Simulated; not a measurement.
# Lattice dynamics of C (Fd-3m, 2 atoms in the cell)

How does C (Fd-3m, 2 atoms in the cell) vibrate, and is this structure a minimum?

Method: DFT PBE, scalar-relativistic, plane waves, PAW.

**What experiment says.**

“Fermi level pinning by defects can explain the large reported carbon 1s binding energy variations in diamond” (2019, arxiv:1902.02958) quotes from earlier work for C, diamond (bulk crystal): lattice constant a (cubic lattice constant, experimental literature value) 3.5669 Å [literature value used as input for the calculation cells; temperature not stated].

For C, diamond (mosaic (100) single crystal grown by microwave plasma CVD with nitrogen addition, plasma-assisted polished area), “Damage-free highly efficient plasma-assisted polishing of a 20-mm square large mosaic single crystal diamond substrate” (2020, pmc:7655941) gives, by confocal micro-Raman, 532 nm excitation: Raman mode (first-order diamond Raman line (zone-centre optical phonon), average …) 1332.9 cm⁻¹ [average over several points on polished mosaic CVD crystal; slightly shifted and …].

## Step 1: The structure

The structure is cubic, space group Fd-3m (No. 227). The conventional cell has a = 3.567 Å, b = 3.567 Å, c = 3.567 Å, α = 90.00°, β = 90.00°, γ = 90.00°. Nearest to C lie 4 C at 1.54 Å.

## Step 2: Relaxation

The cell and atoms are relaxed, since residual forces and stress would shift the frequencies.

File input.yaml:

```yaml
crystal:
  lattice:
    - [0.0, 1.78337, 1.78337]
    - [1.78337, 0.0, 1.78337]
    - [1.78337, 1.78337, 0.0]
  atoms:
    - { symbol: C, position: [0.0, 0.0, 0.0] }
    - { symbol: C, position: [0.25, 0.25, 0.25] }
kpoints:
  mp_grid: { grid: [10, 10, 10] }
hamiltonian:
  xc: pbe
scf:
  occupations: { method: gaussian, width: 0.02 }
output:
  forces: true
  stress: true
  eigenvalues: true
relax:
  adjacent_minimum: "off"
  f_tol: 0.005
  max_steps: 80
  cell: { stress_tol: 0.05 }
```

Run with:

```
dft run input.yaml --threads 4 --pin off --max-ram 8192MiB --backend cpu --events-out ev --progress --plain --runs-dir out
```

Numbers of over 12 decimals in the logs are rounded to 6 here.

What it wrote:

```text
Engine: dft, x86_64-unknown-linux-gnu
Pseudopotentials: kind: paw
Pseudopotential: C, paw, valence charge 4, recommended cutoff 420 eV (normal), C.paw
Functional definition: PBE
  parameter kappa = 0.804
  parameter beta = 0.066725
  exchange = pbe_x(kappa = kappa, mu = beta*pi^2/3)
  correlation = pbe_c(beta = beta)
Crystal: 2 atoms, lattice volume = 11.344 Å³
Basis set: ecut = 420 eV, 229 PW (Γ), exchange–correlation on 36×36×36 points (8 copies of the dense FFT grid, shifted against one another)
Bands: 8, of which v1, the nominal top of the filled ones, is band 4 counted from 1 (3 counted from 0)
Symmetry: 48 space group operations
Space group: Fd-3m (ITA 227), of the structure as read, at distance tolerance 2.2e-5 Å
k-points: 47 of 1000
Non-local potential: C, projectors of the file, l = 0: 2, l = 1: 2, l = 2: 1
PAW form: soft (Blöchl's): semilocal exchange-correlation on the pseudo side does not see the compensation charge
PAW one-centre angular grid: C, 110 points (default); XC on 64 Gauss nodes
Initial density: superposition of atomic densities (neutral atoms: chi_scale 0, normalization atom), corrected by the library's trained network
Initial wavefunctions: pseudopotential atomic-orbital guess
Functional: x = pbe(κ = 0.804, μ = 0.219515), c = pbe(β = 0.066725)
SCF iter   1: F=—  HF=-501.615205 eV  |F-HF|=—  |Δ(HF+E_count)|=         —  Δρ=1.75e-3  dr2=9.03e-5  ethr=1.77e-3  ⟨swp⟩=5.3  Hψ=2514  notcnv=0
preconditioner: auto → none  [insulator: Δε(μ)=4.187 eV  Ē_g=19.631 eV  σ=0.020 eV  W_gap=1.00  n_scr=0 (ndim 8)  ℏωp=31.2 eV  f_vac=0.000  D(μ)=0.00/eV (n_scr^D=0)  ε∞_Penn≈3.5]
SCF iter   2: F=—  HF=-501.615274 eV  |F-HF|=—  |Δ(HF+E_count)|=   6.92e-5  Δρ=9.10e-4  dr2=2.56e-5  ethr=1.13e-6  ⟨swp⟩=2.0  Hψ=941  notcnv=0
SCF iter   3: F=—  HF=-501.615327 eV  |F-HF|=—  |Δ(HF+E_count)|=   5.24e-5  Δρ=1.45e-4  dr2=1.58e-6  ethr=3.20e-7  ⟨swp⟩=2.1  Hψ=554  notcnv=0
SCF iter   4: F=—  HF=-501.615326 eV  |F-HF|=—  |Δ(HF+E_count)|=   5.13e-7  Δρ=6.58e-5  dr2=2.96e-7  ethr=1.98e-8  ⟨swp⟩=1.3  Hψ=406  notcnv=0
iter 5 did not close the SCF: its close was put off for the readings that it lacked (scf_convergence_deferred on its scf_iter line)
SCF iter   5: F=-501.615326 eV  HF=-501.615326 eV  |F-HF|=3.33e-10  |Δ(HF+E_count)|=   6.05e-8  Δρ=5.58e-6  dr2=1.58e-9  ethr=3.69e-9  ⟨swp⟩=2.4  Hψ=561  notcnv=0
SCF iter   6: F=-501.615326 eV  HF=-501.615326 eV  |F-HF|=8.53e-12  |Δ(HF+E_count)|=  2.48e-10  Δρ=6.08e-7  dr2=1.33e-11  ethr=1.97e-11  ⟨swp⟩=1.2  Hψ=1150  notcnv=0
SCF 1 converged in 6 iterations: F = -501.615326 eV  dr2 = 1.33e-11
  greatest PAW one-centre occupation: 0.644 electrons in one spin orbital (limit 2), on the C atom at site 1 (counted from 0), in its partial waves of l = 0
relax step   1: F+E_penalty+E_count = -501.61532618 eV  Δ(F+E_penalty+E_count) = +0.000e0 eV  max|allowed force component| = 2.776e-17 eV/Å  Δτ_max = 0.0000 Å  P = +1.765 GPa  Ω = 11.344 Å³  (6 SCF iters, dr2 threshold 1.00e-7 eV, accepted)
Crystal: 2 atoms, lattice volume = 11.371 Å³
Initial density: handed on by an earlier stage of this run
Initial wavefunctions: those handed on with the density
iter 1 solved again at ethr=4.81e-7 eV; its pass at ethr=3.10e-3 eV (dr2=3.84e-5 eV) is discarded
SCF iter   1: F=—  HF=-501.615369 eV  |F-HF|=—  |Δ(HF+E_count)|=         —  Δρ=6.18e-4  dr2=3.71e-5  ethr=4.81e-7  ⟨swp⟩=1.0  Hψ=2726  notcnv=0
preconditioner: auto → none  [insulator: Δε(μ)=4.170 eV  Ē_g=19.595 eV  σ=0.020 eV  W_gap=1.00  n_scr=0 (ndim 8)  ℏωp=31.1 eV  f_vac=0.000  D(μ)=0.00/eV (n_scr^D=0)  ε∞_Penn≈3.5]
SCF iter   2: F=—  HF=-501.615359 eV  |F-HF|=—  |Δ(HF+E_count)|=   9.78e-6  Δρ=2.49e-4  dr2=6.33e-6  ethr=4.64e-7  ⟨swp⟩=1.0  Hψ=378  notcnv=0
iter 3 did not close the SCF: its close was put off for the readings that it lacked (scf_convergence_deferred on its scf_iter line)
SCF iter   3: F=-501.615358 eV  HF=-501.615358 eV  |F-HF|=2.68e-8  |Δ(HF+E_count)|=   1.67e-6  Δρ=2.16e-5  dr2=3.58e-8  ethr=7.92e-8  ⟨swp⟩=2.0  Hψ=564  notcnv=0
iter 4 did not close the SCF: its close was put off for the readings that it lacked (scf_convergence_deferred on its scf_iter line)
SCF iter   4: F=-501.615358 eV  HF=-501.615358 eV  |F-HF|=1.46e-9  |Δ(HF+E_count)|=   3.12e-8  Δρ=5.79e-6  dr2=3.27e-9  ethr=4.48e-10  ⟨swp⟩=2.1  Hψ=562  notcnv=0
iter 5 did not close the SCF: its close was put off for the readings that it lacked (scf_convergence_deferred on its scf_iter line)
SCF iter   5: F=-501.615358 eV  HF=-501.615358 eV  |F-HF|=1.89e-11  |Δ(HF+E_count)|=   1.08e-9  Δρ=6.67e-7  dr2=4.16e-11  ethr=4.09e-11  ⟨swp⟩=2.0  Hψ=564  notcnv=0
SCF iter   6: F=-501.615358 eV  HF=-501.615358 eV  |F-HF|=2.27e-13  |Δ(HF+E_count)|=  1.54e-11  Δρ=5.25e-8  dr2=2.52e-13  ethr=1.00e-12  ⟨swp⟩=1.0  Hψ=1093  notcnv=0
SCF 2 converged in 6 iterations: F = -501.615358 eV  dr2 = 2.52e-13
  greatest PAW one-centre occupation: 0.643 electrons in one spin orbital (limit 2), on the C atom at site 1 (counted from 0), in its partial waves of l = 0
relax step   2: F+E_penalty+E_count = -501.61535769 eV  Δ(F+E_penalty+E_count) = -3.151e-5 eV  max|allowed force component| = 1.920e-16 eV/Å  Δτ_max = 0.0000 Å  P = +0.680 GPa  Ω = 11.371 Å³  energy of the carried Pulay correction = -1.780e-4 eV  (6 SCF iters, dr2 threshold 2.00e-7 eV, accepted)
Crystal: 2 atoms, lattice volume = 11.388 Å³
iter 1 solved again at ethr=1.89e-7 eV; its pass at ethr=3.10e-3 eV (dr2=1.51e-5 eV) is discarded
SCF iter   1: F=—  HF=-501.615287 eV  |F-HF|=—  |Δ(HF+E_count)|=         —  Δρ=3.87e-4  dr2=1.46e-5  ethr=1.89e-7  ⟨swp⟩=1.0  Hψ=2725  notcnv=0
preconditioner: auto → none  [insulator: Δε(μ)=4.168 eV  Ē_g=19.572 eV  σ=0.020 eV  W_gap=1.00  n_scr=0 (ndim 8)  ℏωp=31.1 eV  f_vac=0.000  D(μ)=0.00/eV (n_scr^D=0)  ε∞_Penn≈3.5]
SCF iter   2: F=—  HF=-501.615283 eV  |F-HF|=—  |Δ(HF+E_count)|=   3.66e-6  Δρ=1.56e-4  dr2=2.49e-6  ethr=1.82e-7  ⟨swp⟩=1.0  Hψ=378  notcnv=0
iter 3 did not close the SCF: its close was put off for the readings that it lacked (scf_convergence_deferred on its scf_iter line)
SCF iter   3: F=-501.615283 eV  HF=-501.615283 eV  |F-HF|=1.05e-8  |Δ(HF+E_count)|=   6.58e-7  Δρ=1.35e-5  dr2=1.40e-8  ethr=3.11e-8  ⟨swp⟩=2.0  Hψ=564  notcnv=0
iter 4 did not close the SCF: its close was put off for the readings that it lacked (scf_convergence_deferred on its scf_iter line)
SCF iter   4: F=-501.615283 eV  HF=-501.615283 eV  |F-HF|=5.69e-10  |Δ(HF+E_count)|=   1.22e-8  Δρ=3.62e-6  dr2=1.28e-9  ethr=1.75e-10  ⟨swp⟩=2.1  Hψ=563  notcnv=0
iter 5 did not close the SCF: its close was put off for the readings that it lacked (scf_convergence_deferred on its scf_iter line)
SCF iter   5: F=-501.615283 eV  HF=-501.615283 eV  |F-HF|=7.22e-12  |Δ(HF+E_count)|=  4.22e-10  Δρ=4.16e-7  dr2=1.62e-11  ethr=1.60e-11  ⟨swp⟩=2.0  Hψ=564  notcnv=0
SCF iter   6: F=-501.615283 eV  HF=-501.615283 eV  |F-HF|=3.41e-13  |Δ(HF+E_count)|=  3.87e-12  Δρ=3.25e-8  dr2=9.15e-14  ethr=1.00e-12  ⟨swp⟩=1.0  Hψ=940  notcnv=0
SCF 3 converged in 6 iterations: F = -501.615283 eV  dr2 = 9.15e-14
relax step   3: F+E_penalty+E_count = -501.61528278 eV  Δ(F+E_penalty+E_count) = +7.491e-5 eV  max|allowed force component| = 2.128e-16 eV/Å  Δτ_max = 0.0000 Å  P = +0.003 GPa  Ω = 11.388 Å³  energy of the carried Pulay correction = -2.897e-4 eV  (6 SCF iters, dr2 threshold 2.00e-7 eV, accepted)
Initial wavefunctions: pseudopotential atomic-orbital guess (no wavefunctions were taken with the density)
iter 1 solved again at ethr=2.11e-8 eV; its pass at ethr=3.10e-3 eV (dr2=1.68e-6 eV) is discarded
SCF iter   1: F=—  HF=-501.615618 eV  |F-HF|=—  |Δ(HF+E_count)|=         —  Δρ=4.02e-5  dr2=2.65e-8  ethr=2.11e-8  ⟨swp⟩=3.3  Hψ=3684  notcnv=0
preconditioner: auto → none  [insulator: Δε(μ)=4.169 eV  Ē_g=19.572 eV  σ=0.020 eV  W_gap=1.00  n_scr=0 (ndim 8)  ℏωp=31.1 eV  f_vac=0.000  D(μ)=0.00/eV (n_scr^D=0)  ε∞_Penn≈3.5]
SCF iter   2: F=—  HF=-501.615620 eV  |F-HF|=—  |Δ(HF+E_count)|=   2.36e-6  Δρ=2.00e-5  dr2=5.98e-9  ethr=3.32e-10  ⟨swp⟩=2.0  Hψ=540  notcnv=0
SCF iter   3: F=—  HF=-501.615621 eV  |F-HF|=—  |Δ(HF+E_count)|=   1.43e-8  Δρ=1.06e-6  dr2=2.07e-11  ethr=7.47e-11  ⟨swp⟩=2.3  Hψ=549  notcnv=0
iter 4 did not close the SCF: its close was put off for the readings that it lacked (scf_convergence_deferred on its scf_iter line)
SCF iter   4: F=-501.615621 eV  HF=-501.615621 eV  |F-HF|=2.27e-13  |Δ(HF+E_count)|=  5.08e-11  Δρ=4.75e-8  dr2=5.43e-14  ethr=1.00e-12  ⟨swp⟩=1.4  Hψ=426  notcnv=0
iter 5 did not close the SCF: its close was put off for the readings that it lacked (scf_convergence_deferred on its scf_iter line)
SCF iter   5: F=-501.615621 eV  HF=-501.615621 eV  |F-HF|=5.68e-14  |Δ(HF+E_count)|=  1.14e-13  Δρ=3.48e-9  dr2=5.71e-16  ethr=1.00e-12  ⟨swp⟩=1.0  Hψ=376  notcnv=0
iter 6 did not close the SCF: its close was put off for the readings that it lacked (scf_convergence_deferred on its scf_iter line)
SCF iter   6: F=-501.615621 eV  HF=-501.615621 eV  |F-HF|=3.41e-13  |Δ(HF+E_count)|=  1.14e-13  Δρ=5.53e-10  dr2=1.93e-17  ethr=1.00e-12  ⟨swp⟩=1.0  Hψ=376  notcnv=0
iter 7 did not close the SCF: its close was put off for the readings that it lacked (scf_convergence_deferred on its scf_iter line)
SCF iter   7: F=-501.615621 eV  HF=-501.615621 eV  |F-HF|=0.00e0  |Δ(HF+E_count)|=  3.41e-13  Δρ=1.06e-10  dr2=1.14e-18  ethr=1.00e-12  ⟨swp⟩=1.0  Hψ=376  notcnv=0
SCF iter   8: F=-501.615621 eV  HF=-501.615621 eV  |F-HF|=2.27e-13  |Δ(HF+E_count)|=  1.71e-13  Δρ=1.02e-11  dr2=9.52e-21  ethr=1.00e-12  ⟨swp⟩=1.4  Hψ=962  notcnv=0
SCF 4 converged in 8 iterations: F = -501.615621 eV  dr2 = 9.52e-21
relax step   4: F+E_penalty+E_count = -501.61562050 eV  Δ(F+E_penalty+E_count) = -3.377e-4 eV  max|allowed force component| = 4.857e-17 eV/Å  Δτ_max = 0.0000 Å  P = +0.044 GPa  Ω = 11.388 Å³  stress off target by 4.40e-2 GPa  SCF on the basis re-selected at this cell (its energy is not comparable with the rows above)  (8 SCF iters)
basis re-selected at this cell: Δ(F+E_penalty+E_count) = -3.377e-4 eV, ΔP = +0.041 GPa vs the last step (what re-selecting the basis moved, of the pressure what is left beyond the Pulay correction that the steps carried, after the strain that the cell walked since its last selection, with what the two solves' SCF thresholds leave and, on support functions, any second-order correction that the steps lacked; it is no m [...]
SCF converged after 8 iterations
Free energy (F): -501.615621 eV
Harris-Foulkes:  -501.615621 eV  (|F-HF|=2.27e-13)
Internal energy: -501.615621 eV  (E = F + TS)
E sigma→0 (E₀):  -501.615621 eV
Fermi energy:    15.330371 eV
--- Per-component energies (eV) ---
  E_band       = 34.332803
  E_kinetic    = 184.265722
  E_local      = -122.687895  (includes V_loc(G=0)·N_el)
  E_nonlocal   = 53.268151
  E_hartree    = 26.823853
  E_xc         = -97.360993
  E_vxc        = -120.864591  (∫ρ·V_xc dr)
  E_paw        = -198.419719  (= ΣΔE_a)
  E_vpaw       = -13.296306  (= ΣTr[D̂ρ^β])
  E_aug_tail   = 0.000018  (compensation charges beyond the density's cutoff)
  E_ewald      = -347.504756
  E_smearing   = -0.000000  (= −TS)
  E_closure    = 0.000000  (closes the sum)
  Σ components = -501.615621   (vs F -501.615621, Δ=0.00e0)
--- Forces (eV/Å), atoms counted from 1 ---
  atom   1  C      0.00000000     0.00000000     0.00000000
  atom   2  C     -0.00000000    -0.00000000    -0.00000000
  max |Σ_I F_I| component: 4.16e-17 eV/Å
--- Stress (GPa, compression-positive) ---
        0.043974      -0.000000      -0.000000
       -0.000000       0.043974      -0.000000
       -0.000000      -0.000000       0.043974
  P = ⅓ Tr σ = 0.0440 GPa (0.440 kbar)
--- Band table (eV; the first three rows and the last of 47) ---
  k-point 0: bands = ["-8.1806", "13.2457", "13.2457", "13.2457", "18.8286", "18.8286", "18.8286", "26.4339"]
  k-point 1: bands = ["-7.9047", "11.5735", "12.8006", "12.8006", "19.4125", "19.4125", "19.7652", "26.6776"]
  k-point 2: bands = ["-7.0820", "8.3766", "11.9247", "11.9247", "20.5381", "20.5381", "20.9525", "27.3564"]
  k-point 46: bands = ["1.1907", "1.1907", "5.1507", "5.1507", "22.6018", "22.6018", "26.6788", "26.6788"]
--- Relaxed structure (3 steps of the walk, 3 accepted, 1 SCFs on fresh bases) ---
  F+E_penalty+E_count = -501.61562050 eV   max|allowed force component| = 4.857e-17 eV/Å   (the final SCF, on the basis selected at the relaxed cell)
  cell:  # Å, volume = 11.3885 Å³
    - [0, 1.785713, 1.785713]
    - [1.785713, 0, 1.785713]
    - [1.785713, 1.785713, 0]
  atoms:
    - { symbol: C, position: [0, 0, 0] }
    - { symbol: C, position: [0.25, 0.25, 0.25] }
```

It took 2.1 s on 4 threads of Intel Xeon at 2.50GHz (Skylake/Cascade Lake), shared host; peak memory 0.29 GiB; 4.8 s of CPU time.

Step by step:

| step | energy less that of the first step (eV) | largest force component (eV/Å) | pressure (GPa) | volume (Å³) |
| --- | --- | --- | --- | --- |
| 1 | 0.0000 | 0.0000 | 1.76 | 11.34 |
| 2 | 0.0000 | 0.0000 | 0.68 | 11.37 |
| 3 | 0.0000 | 0.0000 | 0.00 | 11.39 |
| 4* | -0.0003 | 0.0000 | 0.04 | 11.39 |

Relaxation steps marked * repeat the geometry before them on a plane-wave basis chosen anew for their cell, so energy and pressure can jump there.

The run keeps the 48 symmetry operations that it works with, so distortions that break them were not tested.

| conventional cell, symmetrised | before | after | change |
| --- | --- | --- | --- |
| a (Å) | 3.567 | 3.571 | +0.1 % |
| b (Å) | 3.567 | 3.571 | +0.1 % |
| c (Å) | 3.567 | 3.571 | +0.1 % |
| volume (Å³/atom) | 5.67 | 5.69 | +0.4 % |

Final coordinates:

```
C
1.0
     0.00000    1.78571    1.78571
     1.78571    0.00000    1.78571
     1.78571    1.78571    0.00000
C
2
Cartesian
  0.0000 0.0000 0.0000
  0.8929 0.8929 0.8929
```

This step gave:

```
pressure           : 0.04397 GPa
gap on the k-mesh  : 4.169 eV
volume per atom    : 5.694 Å³
direct gap on mesh : 5.583 eV
```

In this step the volume went from 5.67 to 5.69 Å³/atom.

## Step 3: Tight relaxation

Phonons need a cell at rest on their own settings, so the relaxation is repeated with tight tolerances on forces and stress on the k mesh and occupations of the first response run.

input.yaml, the sections that differ from step 2:

```yaml
crystal:
  lattice:
    - [0.0, 1.785713277, 1.785713277]
    - [1.785713277, 0.0, 1.785713277]
    - [1.785713277, 1.785713277, 0.0]
  atoms:
    - { symbol: C, position: [0.0, 0.0, 0.0] }
    - { symbol: C, position: [0.25, 0.25, 0.25] }
scf:
  occupations: { method: fixed }
relax:
  adjacent_minimum: "off"
  f_tol: 0.001
  max_steps: 60
  cell: { stress_tol: 0.01 }
# kpoints, hamiltonian, output: as in step 2
```

What it wrote:

```text
[...]
Crystal: 2 atoms, lattice volume = 11.388 Å³
Basis set: ecut = 420 eV, 229 PW (Γ), exchange–correlation on 36×36×36 points (8 copies of the dense FFT grid, shifted against one another)
Bands: 8, of which v1, the nominal top of the filled ones, is band 4 counted from 1 (3 counted from 0)
Symmetry: 48 space group operations
[...]
k-points: 47 of 1000
[...]
P = ⅓ Tr σ = 0.0000 GPa (0.000 kbar)
--- Band table (eV; the first three rows and the last of 47) ---
[...]
--- Relaxed structure (3 steps of the walk, 3 accepted, 1 SCFs on fresh bases) ---
[...]
cell:  # Å, volume = 11.3896 Å³
    - [0, 1.785773, 1.785773]
    - [1.785773, 0, 1.785773]
    - [1.785773, 1.785773, 0]
  atoms:
    - { symbol: C, position: [0, 0, 0] }
    - { symbol: C, position: [0.250000, 0.250000, 0.250000] }
[key lines of the parts left out:]
SCF converged after 3 iterations
Free energy (F): -501.615613 eV
Fermi energy:    13.243903 eV
```

It took 1.6 s on 4 threads; peak memory 0.28 GiB; 3.7 s of CPU time.

Little changed from the start: no atom moved by 0.005 Å and no cell edge by 0.1 %.

This step gave:

| Quantity | Value |
| --- | --- |
| pressure | 9.40e-6 GPa |
| volume per atom | 5.695 Å³ |

The forces vanish by symmetry and the pressure is 0.000 GPa, within the tolerances set. The cell now holds 5.69 Å³/atom.

[end of part 1 of 2]

[Logs are printed without paths, hosts, clocks, repeated set-up lines and the standing remarks that a program may print on its own settings, such as how far it seeks lower states.]

[Hosts, paths, dates, database ids (printed as entryN), source tags and the programs' standing remarks are cut or masked in the printed files.]
